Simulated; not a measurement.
## CrBrO: the spin model worked by hand

Task: from a short table of exchange couplings for CrBrO, derive the molecular field and what follows from it.

Program: an electronic-structure code. Level of theory: PBEsol with U = 3.5 eV on Cr d; plane-wave spin-polarised DFT, collinear, default PAW files, exchange couplings from one run's states. Results are calculated unless marked as measured.

In doubt: couplings from runs with rigid moments are approximate, which bears on exchange couplings and what follows from them.

## Step 1: The structure

It takes space group Pmmn (No. 59, orthorhombic). Conventional cell: a = 3.232 Å, b = 3.863 Å, c = 8.360 Å, α = 90.00°, β = 90.00°, γ = 90.00°. Nearest to Cr lie 4 O at 1.98 to 2.01 Å and 2 Br at 2.44 Å. Br has 2 Cr at 2.44 Å nearest. Nearest to O lie 4 Cr at 1.98 to 2.01 Å. Farther neighbours and most contacts between anions are not listed.

## Step 2: The couplings

Input file input.yaml:

```yaml
crystal:
  lattice:
    - [3.232, 0.0, 0.0]
    - [0.0, 3.863, 0.0]
    - [0.0, 0.0, 8.36]
  atoms:
    - { symbol: Cr, position: [0.5, 0.5, 0.102], spin: 2.5 }
    - { symbol: Cr, position: [0.0, 0.0, 0.898], spin: 2.5 }
    - { symbol: Br, position: [0.0, 0.5, 0.32] }
    - { symbol: Br, position: [0.5, 0.0, 0.68] }
    - { symbol: O, position: [0.0, 0.5, 0.965] }
    - { symbol: O, position: [0.5, 0.0, 0.035] }
magnetization:
  spin_polarized: true
kpoints:
  mp_grid: { grid: [10, 8, 4] }
  band_path:
    path:
      - [0.0, 0.0, 0.0]
      - [0.5, 0.0, 0.0]
      - [0.5, 0.5, 0.0]
      - [0.0, 0.5, 0.0]
      - [0.0, 0.0, 0.0]
      - [0.0, 0.0, 0.5]
      - [0.5, 0.0, 0.5]
    npoints: 11
hamiltonian:
  xc: pbesol
  hubbard:
    sites: [{ species: Cr, l: d, u_eff: 3.5, starting_ns: occupation_matrices }]
    projectors: ortho-atomic
scf:
  occupations: { method: fermi_dirac, width: 0.1 }
  lower_state_search: "off"
output:
  write_bands: true
  eigenstates:
    nscf_kmesh: { grid: [10, 8, 4] }
    top_band: c54
    exchange_couplings: { magnetic: [{ species: Cr }] }
checkpoint:
  read: ground.run
```

Run with:

```console
$ dft run input.yaml --threads 4 --pin off --max-ram 8192MiB --backend cpu --events-out ev --progress --plain --runs-dir out
```

Numbers of over 12 decimals in the logs are rounded to 6 here.

What it wrote:

```text
[...]
k-point 0 ↑: bands = [... 23 lower, 4.4137, 4.6708, 5.2375, 5.8004, 5.8811, 6.4255, 6.6132, 8.1994, ... 5 higher]
  k-point 1 ↑: bands = [... 23 lower, 4.4188, 4.6322, 5.2805, 5.7318, 5.8321, 6.2844, 6.7490, 8.1330, ... 5 higher]
  k-point 2 ↑: bands = [... 23 lower, 4.4206, 4.5782, 5.3325, 5.6641, 5.7742, 6.1988, 6.8294, 8.0790, ... 5 higher]
  k-point 89 ↓: bands = [... 23 lower, 4.6694, 9.9299, 9.9299, 10.2551, 10.2551, 10.7713, 10.7713, 10.8243, ... 5 higher]
Occupation matrices written to <dir>
[key lines of the parts left out:]
SCF converged after 12 iterations
Magnetization: 6.0000 μB (30.0000 up, 24.0000 down)
Free energy (F): -13291.987414 eV
Fermi energy:    7.294321 eV
```

It took 4.9 min on 4 threads of Intel Xeon Platinum 8488C (Sapphire Rapids), shared host; peak memory 2.2 GiB; 19 min of CPU time.

This run about the ferromagnetic state, at constrained moments, gave the couplings below. The convention is E = −Σ J_ij e_i·e_j over ordered pairs of unit vectors, so every pair counts twice and J > 0 favours parallel moments. The Cr atoms that carry the moments see the same couplings, so one of them stands for all; s is +1 for neighbours whose moment is parallel in this state and −1 for opposed ones.

```csv
distance (Å),neighbours z,s,J (meV)
3.04,4,+1,3.28
3.23,2,+1,1.57
3.86,2,+1,7.81
5.04,4,+1,-0.00773
5.49,4,+1,-0.00346
6.25,4,+1,-0.0718
6.46,2,+1,-0.478
```

Shells beyond 6.46 Å are left out: from this cut on the running sum stays, over the next shells, within 2.5 % of the sum out to 11.8 Å, so closeness to the program's value is partly built in; the exercise shows the formula.

## Step 3: The molecular field

In mean field each spin sees h = 2 J₀ m along its own direction, with J₀ = Σ z s J (the 2 comes from counting each pair twice). For classical unit spins m = coth x − 1/x with x = h/k_BT, which is x/3 for small x, so order sets in at k_BT = 2 J₀/3.

| distance (Å) | z × s × J | term (meV) | running J₀ (meV) | 2 J₀/3k_B (K) |
| --- | --- | --- | --- | --- |
| 3.04 | 4 × (+1) × (3.28) | 13.1 | 13.1 | 102 |
| 3.23 | 2 × (+1) × (1.57) | 3.14 | 16.3 | 126 |
| 3.86 | 2 × (+1) × (7.81) | 15.6 | 31.9 | 247 |
| 5.04 | 4 × (+1) × (-0.00773) | -0.0309 | 31.8 | 246 |
| 5.49 | 4 × (+1) × (-0.00346) | -0.0138 | 31.8 | 246 |
| 6.25 | 4 × (+1) × (-0.0718) | -0.287 | 31.5 | 244 |
| 6.46 | 2 × (+1) × (-0.478) | -0.956 | 30.6 | 237 |

With k_B = 0.08617 meV/K: T = 2 × 30.59 / (3 × 0.08617) = 237 K. The program, summing all shells, gives 237 K.

## Step 4: A check against total energies

The energy of a collinear order is −Σ z s J a spin, with the signs s of that order. Summed by program over every pair out to 11.8 Å, against the free energies of self-consistent runs at a smearing of 0.1 eV (meV a magnetic atom, above «ferro ++»; q in fractions of the reciprocal vectors of the smallest cell):

| typed order | from the couplings | self-consistent | largest moment (μB) |
| --- | --- | --- | --- |
| antiferro q=(1/2,0,0) +−+− | 19.4 | 16.0 | 2.47 |
| antiferro +− | 26.1 | 21.6 | 2.47 |
| antiferro q=(0,1/2,0) +−+− | 44.2 | 40.4 | 2.45 |
| antiferro q=(1/2,1/2,0) +−+− | 50.8 | 45.2 | 2.44 |

## Step 5: Results

```
J₀ from the table                     : 30.6 meV
mean-field temperature by hand        : 237 K
mean-field temperature of the program : 237 K
```

What this shows: The table gives J₀ = 30.6 meV and a mean-field temperature of 237 K, 0.070 % from the program's value. Summed by distance, the neighbours at 3.86 Å support the order most, with 15.6 meV. The couplings miss the energies of the other orders by up to 21 %; leaving out the last 1 Å of pairs moves the sums by up to 0.0143 meV. Fluctuations lower the estimate: 97.9 K by Tyablikov, against 237 K in mean field.

What this leaves open: In sibling runs with other settings (the kind of rotation and Hund's J; 1 of 2 at rigid moments) the mean-field temperature, where this order stays the lowest by its couplings, runs from 138 to 225 K. This exercise is set only for crystals whose listed pairs give the program's mean-field value within 4 %, so that agreement is no test of the method. Temperatures are for classical spins of fixed length. The cell is a database entry; whether it is the phase that this substance takes at low temperature was not checked, so the results belong to this structure alone. Left out of this account: 3 Monte Carlo runs that failed a check (kept pairs that miss the full mean field or do not join the spins in all directions, a cold end out of equilibrium, or a doubtful anisotropy). The program's own search for lower states was off in the run that this rests on.

[Logs and program files are shortened in this print: banners, set-up blocks, solver, clock and traceback lines can be left out without a mark of their own.]

[Logs are printed without paths, hosts, clocks, repeated set-up lines and the standing remarks that a program may print on its own settings, such as how far it seeks lower states.]

[Hosts, paths, dates, database ids (printed as entryN), source tags and the programs' standing remarks are cut or masked in the printed files.]

[Where a cell is said to come from a database of computed structures, the database is the Materials Project.]
